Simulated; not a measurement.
## HfZrBr2 (model structure): convergence and level of theory in optics

How far do the settings move the optical read-outs of HfZrBr2 (model structure)? The structure is a model built here, which may or may not match a known phase.

Main program and level: unnamed code; DFT, PBE, plane-wave PAW, default files, scalar-relativistic, independent-particle optical response without local fields.

Report form: the programs' logs are mostly left out.

## 1. The structure

The cell holds 4 atoms: 1 Hf, 1 Zr and 2 Br. Its edges and angles: a = 3.454 Å, b = 3.454 Å, c = 36.483 Å, α = 90.0°, β = 90.0°, γ = 120.0°. The Zr of the upper face replaced by Hf in a single layer of ZrBr. Vacuum lies along c. The height across the vacuum is the one that the program set for its solve, not the one typed.

## 2. Relaxation

The structure was built or cut out here, so it is relaxed before any spectrum is computed.

This step: DFT, PBE, plane-wave PAW, default files, scalar-relativistic, relaxation.

input.yaml

```yaml
crystal:
  lattice:
    - [3.45438715, 0.0, 0.0]
    - [-1.72719358, 2.99158703, 0.0]
    - [0.0, 0.0, 22.34130055]
  atoms:
    - { symbol: Hf, position: [0.0, 0.0, 0.55520949] }
    - { symbol: Zr, position: [0.33333333, 0.66666667, 0.44479051] }
    - { symbol: Br, position: [0.0, 0.0, 0.35808121] }
    - { symbol: Br, position: [0.33333333, 0.66666667, 0.64191879] }
  periodic: [true, true, false]
kpoints:
  mp_grid: { grid: [9, 9, 1] }
scf:
  occupations: { method: fermi_dirac, width: 0.05 }
hamiltonian:
  xc: pbe
  pseudopotentials: { kind: paw }
output:
  forces: true
  stress: true
relax:
  f_tol: 0.02
  max_steps: 50
  cell: {}
```

Started as:

```
$ dft run input.yaml --threads 4 --pin off --max-ram 8192MiB --backend cpu --events-out ev --progress --plain --runs-dir out
```

Elapsed: 7.7 s, on 4 threads of AMD EPYC 9R45, shared host; peak memory 0.8 GiB.

With the open boundary the program solves in a cell lengthened to 36.5 Å along the normal; volumes below are of that cell.

Step by step:

| step | energy less that of the first step (eV) | largest force component (eV/Å) | volume (Å³) |
| --- | --- | --- | --- |
| 1 | 0.0000 | 0.3756 | 377.01 |
| 2 | 0.2860 | 2.4248 | 369.38 |
| 3 | -0.0077 | 0.1566 | 369.98 |
| 4 | -0.0108 | 0.0508 | 372.18 |
| 5 | -0.0110 | 0.0045 | 372.18 |
| 6* | -0.0108 | 0.0045 | 372.18 |

Relaxation steps marked * repeat the geometry before them on a plane-wave basis chosen anew for their cell, so energy and pressure can jump there. Relaxation step 2 was tried and not accepted.

Forces are held to the 6 operations that the run works with; a distortion that breaks them can't arise in this run.

| cell as run | before | after | change |
| --- | --- | --- | --- |
| a (Å) | 3.454 | 3.432 | -0.6 % |
| b (Å) | 3.454 | 3.432 | -0.6 % |

The atoms that moved most (Å, along periodic axes as changes of fractional coordinates times the final cell, across vacuum about the mean position):

| atom | dx | dy | dz | length |
| --- | --- | --- | --- | --- |
| Hf1 | 0.000 | 0.000 | -0.022 | 0.022 |
| Zr2 | 0.000 | 0.000 | 0.013 | 0.013 |
| Br3 | 0.000 | 0.000 | 0.007 | 0.007 |

Final coordinates:

```xyz
4
Lattice="3.4322 0.0000 0.0000 -1.7161 2.9723 0.0000 0.0000 0.0000 36.4826" Properties=species:S:1:pos:R:3
Hf    0.0000    0.0000   12.3817
Zr    0.0000    1.9816    9.9499
Br    0.0000    0.0000    8.0065
Br    0.0000    1.9816   14.3444
```

The relaxation ends with a largest force component of 0.0045 eV/Å.

## 3. Spectrum

The spectrum is a sum over vertical transitions between filled and empty bands at the fixed density, so many empty bands are needed.

This step: DFT, PBE, plane-wave PAW, default files, scalar-relativistic, independent-particle optical response without local fields.

input.yaml

```yaml
crystal:
  lattice:
    - [3.4321663695, 2.9e-09, 0.0]
    - [-1.7160831872, 2.9723432645, 0.0]
    - [0.0, 0.0, 36.4826013643]
  atoms:
    - { symbol: Hf, position: [0.0, 0.0, 0.3393871235] }
    - { symbol: Zr, position: [0.3333333333, 0.6666666667, 0.2727308809] }
    - { symbol: Br, position: [0.0, 0.0, 0.2194617628] }
    - { symbol: Br, position: [0.3333333333, 0.6666666667, 0.3931848995] }
  periodic: [true, true, false]
kpoints:
  mp_grid: { grid: [12, 12, 1] }
scf:
  occupations: { method: fermi_dirac, width: 0.05 }
hamiltonian:
  xc: pbe
  pseudopotentials: { kind: paw }
output:
  optics:
    e_range: [0, 15]
    de: 0.05
    sigma: 0.15
    drude_damping: 0.05
    nscf_kmesh: { grid: [21, 21, 1] }
    bands: { spectra_wanted_up_to: 15 }
```

Elapsed: 70 s, on 4 threads; peak memory 2.3 GiB.

Read-outs, printed or worked out from the files:

```
strongest absorbance peak                           : 4.330 eV
peak absorbance                                     : 19.01 %
bands summed                                        : 118
spectra valid up to                                 : 24.26 eV
program's estimate of the k-sum error in Im epsilon : 0.24 %
electrons in the f-sum                              : 34.87
```

Table of absorbance of the free sheet, E ∥ x or y by photon energy; read off at these points:

| photon energy (eV) | absorbance of the free sheet, E ∥ x or y (%) |
| --- | --- |
| 0.500 | 3.17 |
| 0.750 | 5.08 |
| 1.000 | 9.20 |
| 1.250 | 8.72 |
| 1.500 | 8.70 |
| 1.750 | 15.0 |
| 2.000 | 13.0 |
| 2.250 | 8.08 |
| 2.500 | 6.96 |
| 2.750 | 5.45 |
| 3.000 | 5.43 |
| 3.250 | 6.28 |
| 3.500 | 6.62 |
| 3.750 | 9.06 |
| 4.000 | 11.5 |
| 4.250 | 18.0 |
| 4.350 | 18.9 |
| 4.500 | 15.3 |
| 4.750 | 9.64 |
| 5.000 | 9.97 |
| 5.250 | 8.63 |
| 5.500 | 10.8 |
| 5.750 | 12.8 |
| 6.000 | 14.3 |
| 6.250 | 14.5 |
| 6.500 | 14.1 |
| 6.750 | 13.3 |
| 7.000 | 14.9 |
| 7.200 | 17.0 |
| 7.250 | 16.9 |
| 7.500 | 15.4 |
| 7.750 | 15.5 |
| 8.000 | 13.8 |
| 8.250 | 15.1 |
| 8.500 | 17.7 |
| 8.750 | 14.8 |
| 9.000 | 13.5 |
| 9.250 | 12.6 |
| 9.500 | 11.7 |
| 9.750 | 13.0 |
| 10.000 | 16.9 |
| 10.250 | 15.2 |
| 10.500 | 16.6 |
| 10.650 | 17.5 |
| 10.750 | 16.9 |
| 11.000 | 14.9 |
| 11.250 | 12.6 |
| 11.500 | 12.3 |
| 11.750 | 14.4 |
| 12.000 | 15.4 |
| 12.250 | 14.1 |
| 12.500 | 14.6 |
| 12.750 | 13.4 |
| 13.000 | 12.6 |
| 13.250 | 12.3 |
| 13.500 | 11.9 |
| 13.750 | 11.1 |
| 14.000 | 10.9 |
| 14.250 | 10.8 |
| 14.500 | 9.53 |
| 14.750 | 8.08 |
| 15.000 | 7.13 |

## 4. Settings drawn wide

A setting or two is moved away from the usual value to see whether the spectrum cares.

This step: DFT, RPBE, plane-wave PAW, default files, scalar-relativistic, independent-particle optical response without local fields.

Changes to input.yaml since step 3:

```diff
@@ -15,4 +15,5 @@
   occupations: { method: fermi_dirac, width: 0.05 }
+  initial_density: { chi_scale: 0.3 }
 hamiltonian:
-  xc: pbe
+  xc: rpbe
   pseudopotentials: { kind: paw }
@@ -26 +27,3 @@
     bands: { spectra_wanted_up_to: 15 }
+basis:
+  ecutwfc: "800 eV"
```

Run time: 3.1 min. Hardware: 4 threads; peak memory 5.1 GiB; 12 min of CPU time.

Read-outs, printed or worked out from the files:

* strongest absorbance peak: 4.357 eV
* peak absorbance: 18.93 %
* bands summed: 119
* spectra valid up to: 24.25 eV
* program's estimate of the k-sum error in Im epsilon: 0.23 %
* electrons in the f-sum: 34.91

The absorbance of the free sheet has structure finer than the step of the table below, so its rows give means over 0.5 eV, whole bins alone (the curve runs from 0.3 to 15 eV). Peaks (eV: height): base run 1.85: 16.0, 4.35: 18.9, 6.15: 15.1, 7.20: 17.0, 8.50: 17.7, 10.65: 17.5, 12.00: 15.4; settings drawn wide 1.85: 16.0, 4.35: 18.9, 7.20: 16.5, 8.50: 17.7, 10.65: 17.9, 12.05: 15.5.

The runs together. Table of absorbance of the free sheet by photon energy; means over each step:

| photon energy (eV) | base run (%) | settings drawn wide (%) |
| --- | --- | --- |
| 1.0 | 8.21 | 8.10 |
| 1.5 | 10.1 | 9.81 |
| 2.0 | 12.6 | 12.8 |
| 2.5 | 6.75 | 6.80 |
| 3.0 | 5.58 | 5.48 |
| 3.5 | 7.06 | 6.86 |
| 4.0 | 12.4 | 11.7 |
| 4.5 | 14.9 | 15.2 |
| 5.0 | 9.53 | 9.43 |
| 5.5 | 10.6 | 10.2 |
| 6.0 | 14.1 | 13.6 |
| 6.5 | 13.9 | 13.6 |
| 7.0 | 15.0 | 14.5 |
| 7.5 | 15.7 | 15.8 |
| 8.0 | 14.4 | 14.3 |
| 8.5 | 16.6 | 16.5 |
| 9.0 | 13.6 | 14.0 |
| 9.5 | 12.0 | 11.7 |
| 10.0 | 15.7 | 15.3 |
| 10.5 | 16.4 | 16.9 |
| 11.0 | 14.9 | 14.6 |
| 11.5 | 12.8 | 12.8 |
| 12.0 | 14.9 | 15.0 |
| 12.5 | 14.2 | 14.8 |
| 13.0 | 12.6 | 12.8 |
| 13.5 | 11.9 | 12.2 |
| 14.0 | 11.0 | 11.2 |
| 14.5 | 9.46 | 9.64 |

The strongest peak goes from 4.33 to 4.36 eV, at 2.6 times the base run's time.

## 5. A changed input

In this try the input is made faulty on purpose, to show what that does.

This step: DFT, PBE, plane-wave PAW, default files, scalar-relativistic, independent-particle optical response without local fields.

Changes to input.yaml since step 4:

```diff
@@ -15,5 +15,5 @@
   occupations: { method: fermi_dirac, width: 0.05 }
-  initial_density: { chi_scale: 0.3 }
+  max_iter: 3
 hamiltonian:
-  xc: rpbe
+  xc: pbe
   pseudopotentials: { kind: paw }
@@ -27,3 +27 @@
     bands: { spectra_wanted_up_to: 15 }
-basis:
-  ecutwfc: "800 eV"
```

Elapsed: 1.9 s, on 4 threads; peak memory 0.74 GiB.

The run stopped without converging, so none of its numbers is a property of the system.

The program's message: “Error: did not converge after 3 iterations: dr2 = 3.25e-3 (threshold 1.00e-11), under the density mixer `msr1`, which `scf.mixing.algorithm: auto` chose by the deck's other keys (type `scf.mixing.algo …”

The fault put into the input: too few SCF iterations.

The base run's input doesn't have this fault.

## 6. Functional r2SCAN

The geometry of step 3 again, with the functional and the cutoff changed.

One rung up from the GGA: a meta-GGA.

This step: DFT, r2SCAN, plane-wave PAW, default files, scalar-relativistic, independent-particle optical response without local fields.

Changes to input.yaml since step 5:

```diff
@@ -15,5 +15,4 @@
   occupations: { method: fermi_dirac, width: 0.05 }
-  max_iter: 3
 hamiltonian:
-  xc: pbe
+  xc: r2scan
   pseudopotentials: { kind: paw }
```

Total energies of two functionals don't compare. The cutoff isn't typed and follows the default for these files.

It took 2.1 min on 4 threads; peak memory 3.3 GiB.

Read-outs, printed or worked out from the files:

| Quantity | Value |
| --- | --- |
| strongest absorbance peak | 4.742 eV |
| peak absorbance | 19.45 % |
| bands summed | 118 |
| spectra valid up to | 24.78 eV |
| program's estimate of the k-sum error in Im epsilon | 0.24 % |
| electrons in the f-sum | 36.40 |

The absorbance of the free sheet has structure finer than the step of the table below, so its rows give means over 0.5 eV, whole bins alone (the curve runs from 0.3 to 15 eV). Peaks (eV: height): base run 1.85: 16.0, 4.35: 18.9, 6.15: 15.1, 7.20: 17.0, 8.50: 17.7, 10.65: 17.5, 12.00: 15.4; functional r2SCAN 2.05: 16.4, 4.75: 19.4, 6.65: 14.6, 7.80: 16.0, 9.10: 17.8, 11.35: 17.7, 13.25: 15.7.

The runs together. Table of absorbance of the free sheet by photon energy; means over each step:

| photon energy (eV) | base run (%) | functional r2SCAN (%) |
| --- | --- | --- |
| 1.0 | 8.21 | 7.04 |
| 1.5 | 10.1 | 7.94 |
| 2.0 | 12.6 | 13.9 |
| 2.5 | 6.75 | 8.16 |
| 3.0 | 5.58 | 5.68 |
| 3.5 | 7.06 | 5.30 |
| 4.0 | 12.4 | 7.71 |
| 4.5 | 14.9 | 13.5 |
| 5.0 | 9.53 | 13.2 |
| 5.5 | 10.6 | 8.91 |
| 6.0 | 14.1 | 9.69 |
| 6.5 | 13.9 | 13.2 |
| 7.0 | 15.0 | 13.3 |
| 7.5 | 15.7 | 13.8 |
| 8.0 | 14.4 | 15.6 |
| 8.5 | 16.6 | 14.1 |
| 9.0 | 13.6 | 16.4 |
| 9.5 | 12.0 | 14.6 |
| 10.0 | 15.7 | 12.2 |
| 10.5 | 16.4 | 13.8 |
| 11.0 | 14.9 | 16.5 |
| 11.5 | 12.8 | 16.9 |
| 12.0 | 14.9 | 14.2 |
| 12.5 | 14.2 | 14.9 |
| 13.0 | 12.6 | 15.5 |
| 13.5 | 11.9 | 14.3 |
| 14.0 | 11.0 | 12.8 |
| 14.5 | 9.46 | 11.9 |

The strongest peak goes from 4.33 to 4.74 eV, at 1.8 times the base run's time.

## 7. Spin-orbit coupling

Spin-orbit coupling splits p, d and f bands, most on heavy atoms, and doubles the states to solve for.

This step: DFT, PBE, plane-wave PAW, default files, with spin-orbit coupling, independent-particle optical response without local fields.

Changes to input.yaml since step 6:

```diff
@@ -16,4 +16,7 @@
 hamiltonian:
-  xc: r2scan
-  pseudopotentials: { kind: paw }
+  xc: pbe
+  pseudopotentials: { kind: paw_fr }
+magnetization:
+  noncollinear: true
+  spin_orbit: true
 output:
```

Wall time 11 min (4 threads); peak memory 7.3 GiB; 40 min of CPU time.

Numbers from this step:

| Quantity | Value |
| --- | --- |
| strongest absorbance peak | 4.345 eV |
| peak absorbance | 18.39 % |
| bands summed | 235 |
| spectra valid up to | 24.04 eV |
| program's estimate of the k-sum error in Im epsilon | 0.2 % |
| electrons in the f-sum | 34.85 |

The absorbance of the free sheet has structure finer than the step of the table below, so its rows give means over 0.5 eV, whole bins alone (the curve runs from 0.3 to 15 eV). Peaks (eV: height): base run 1.85: 16.0, 4.35: 18.9, 6.15: 15.1, 7.20: 17.0, 8.50: 17.7, 10.65: 17.5, 12.00: 15.4; spin-orbit coupling 1.85: 15.1, 4.35: 18.4, 7.20: 17.0, 8.55: 17.3, 10.65: 17.0, 12.00: 15.5.

The runs together. Table of absorbance of the free sheet by photon energy; means over each step:

| photon energy (eV) | base run (%) | spin-orbit coupling (%) |
| --- | --- | --- |
| 1.0 | 8.21 | 8.19 |
| 1.5 | 10.1 | 10.2 |
| 2.0 | 12.6 | 12.4 |
| 2.5 | 6.75 | 6.77 |
| 3.0 | 5.58 | 5.72 |
| 3.5 | 7.06 | 7.04 |
| 4.0 | 12.4 | 12.3 |
| 4.5 | 14.9 | 14.8 |
| 5.0 | 9.53 | 9.59 |
| 5.5 | 10.6 | 11.0 |
| 6.0 | 14.1 | 13.4 |
| 6.5 | 13.9 | 13.6 |
| 7.0 | 15.0 | 15.1 |
| 7.5 | 15.7 | 15.9 |
| 8.0 | 14.4 | 14.5 |
| 8.5 | 16.6 | 16.3 |
| 9.0 | 13.6 | 13.6 |
| 9.5 | 12.0 | 12.5 |
| 10.0 | 15.7 | 15.6 |
| 10.5 | 16.4 | 16.2 |
| 11.0 | 14.9 | 14.8 |
| 11.5 | 12.8 | 12.9 |
| 12.0 | 14.9 | 15.1 |
| 12.5 | 14.2 | 14.0 |
| 13.0 | 12.6 | 12.5 |
| 13.5 | 11.9 | 11.5 |
| 14.0 | 11.0 | 11.2 |
| 14.5 | 9.46 | 9.77 |

The strongest peak goes from 4.33 to 4.35 eV, at 9.8 times the base run's time.

## 8. Uniaxial strain, x -4.0 %

Deforming the cell changes overlaps and with them gaps and oscillator strengths.

This step: DFT, PBE, plane-wave PAW, default files, scalar-relativistic, independent-particle optical response without local fields.

Changes to input.yaml since step 7:

```diff
@@ -2,4 +2,4 @@
   lattice:
-    - [3.4321663695, 2.9e-09, 0.0]
-    - [-1.7160831872, 2.9723432645, 0.0]
+    - [3.2948797147, 2.9e-09, 0.0]
+    - [-1.6474398597, 2.9723432645, 0.0]
     - [0.0, 0.0, 36.4826013643]
@@ -17,6 +17,3 @@
   xc: pbe
-  pseudopotentials: { kind: paw_fr }
-magnetization:
-  noncollinear: true
-  spin_orbit: true
+  pseudopotentials: { kind: paw }
 output:
@@ -27,3 +24,3 @@
     drude_damping: 0.05
-    nscf_kmesh: { grid: [21, 21, 1] }
+    nscf_kmesh: { grid: [22, 22, 1] }
     bands: { spectra_wanted_up_to: 15 }
```

The job ended after 2.5 min (4 threads; peak memory 4.8 GiB).

Read-outs, printed or worked out from the files:

| Item | Value |
| --- | --- |
| strongest absorbance peak | 11.13 eV |
| peak absorbance | 19.38 % |
| bands summed | 115 |
| spectra valid up to | 24.26 eV |
| program's estimate of the k-sum error in Im epsilon | 0.09 % |

The atoms keep their fractional positions in the strained cell; they aren't relaxed.

The strongest peak, at 4.33 eV before, now lies at 11.1 eV (another peak of like height takes the lead), at 2.2 times the base run's time.

## 9. The ladder

Missteps, static runs and runs along another axis are left out of this table.

Times are for 4 threads of AMD EPYC 9R45, shared host. The series side by side:

| no. | run | strongest absorbance peak (eV) | time | memory (GiB) |
| --- | --- | --- | --- | --- |
| 1 | spectrum | 4.330 | 70 s | 2.3 |
| 2 | settings drawn wide | 4.357 | 3.1 min | 5.1 |
| 3 | functional r2SCAN | 4.742 | 2.1 min | 3.3 |
| 4 | spin-orbit coupling | 4.345 | 11 min | 7.3 |
| 5 | uniaxial strain, x -4.0 % | 11.13 | 2.5 min | 4.8 |

## 10. Summary of results

```
strongest absorbance peak : 4.33 eV
peak absorbance           : 19.0 %
```

What this shows: In the base run the highest peak of the absorbance, the carriers’ rise at the lowest energies apart, is 19.0 % of normally incident light, at 4.33 eV (E ∥ x, up to 15 eV). The carriers' damping of 0.05 eV is typed, not computed; it shapes the response at the lowest energies. The run has no spin polarisation; magnetic order or correlation, untested here, could change the spectrum. Spin-orbit coupling is left out of the base run although heavy atoms are present. In the base run the cell is 36.5 Å high, and the in-plane polarisability is (ε − 1) times that height over 4π; a run in another cell uses its own height. The Fermi-Dirac width of 0.05 eV acts as an electron temperature of 580 K in the carriers' term.

[Logs are printed without paths, hosts, clocks, repeated set-up lines and the standing remarks that a program may print on its own settings, such as how far it seeks lower states.]

[Hosts, paths, dates, database ids (printed as entryN), source tags and the programs' standing remarks are cut or masked in the printed files.]
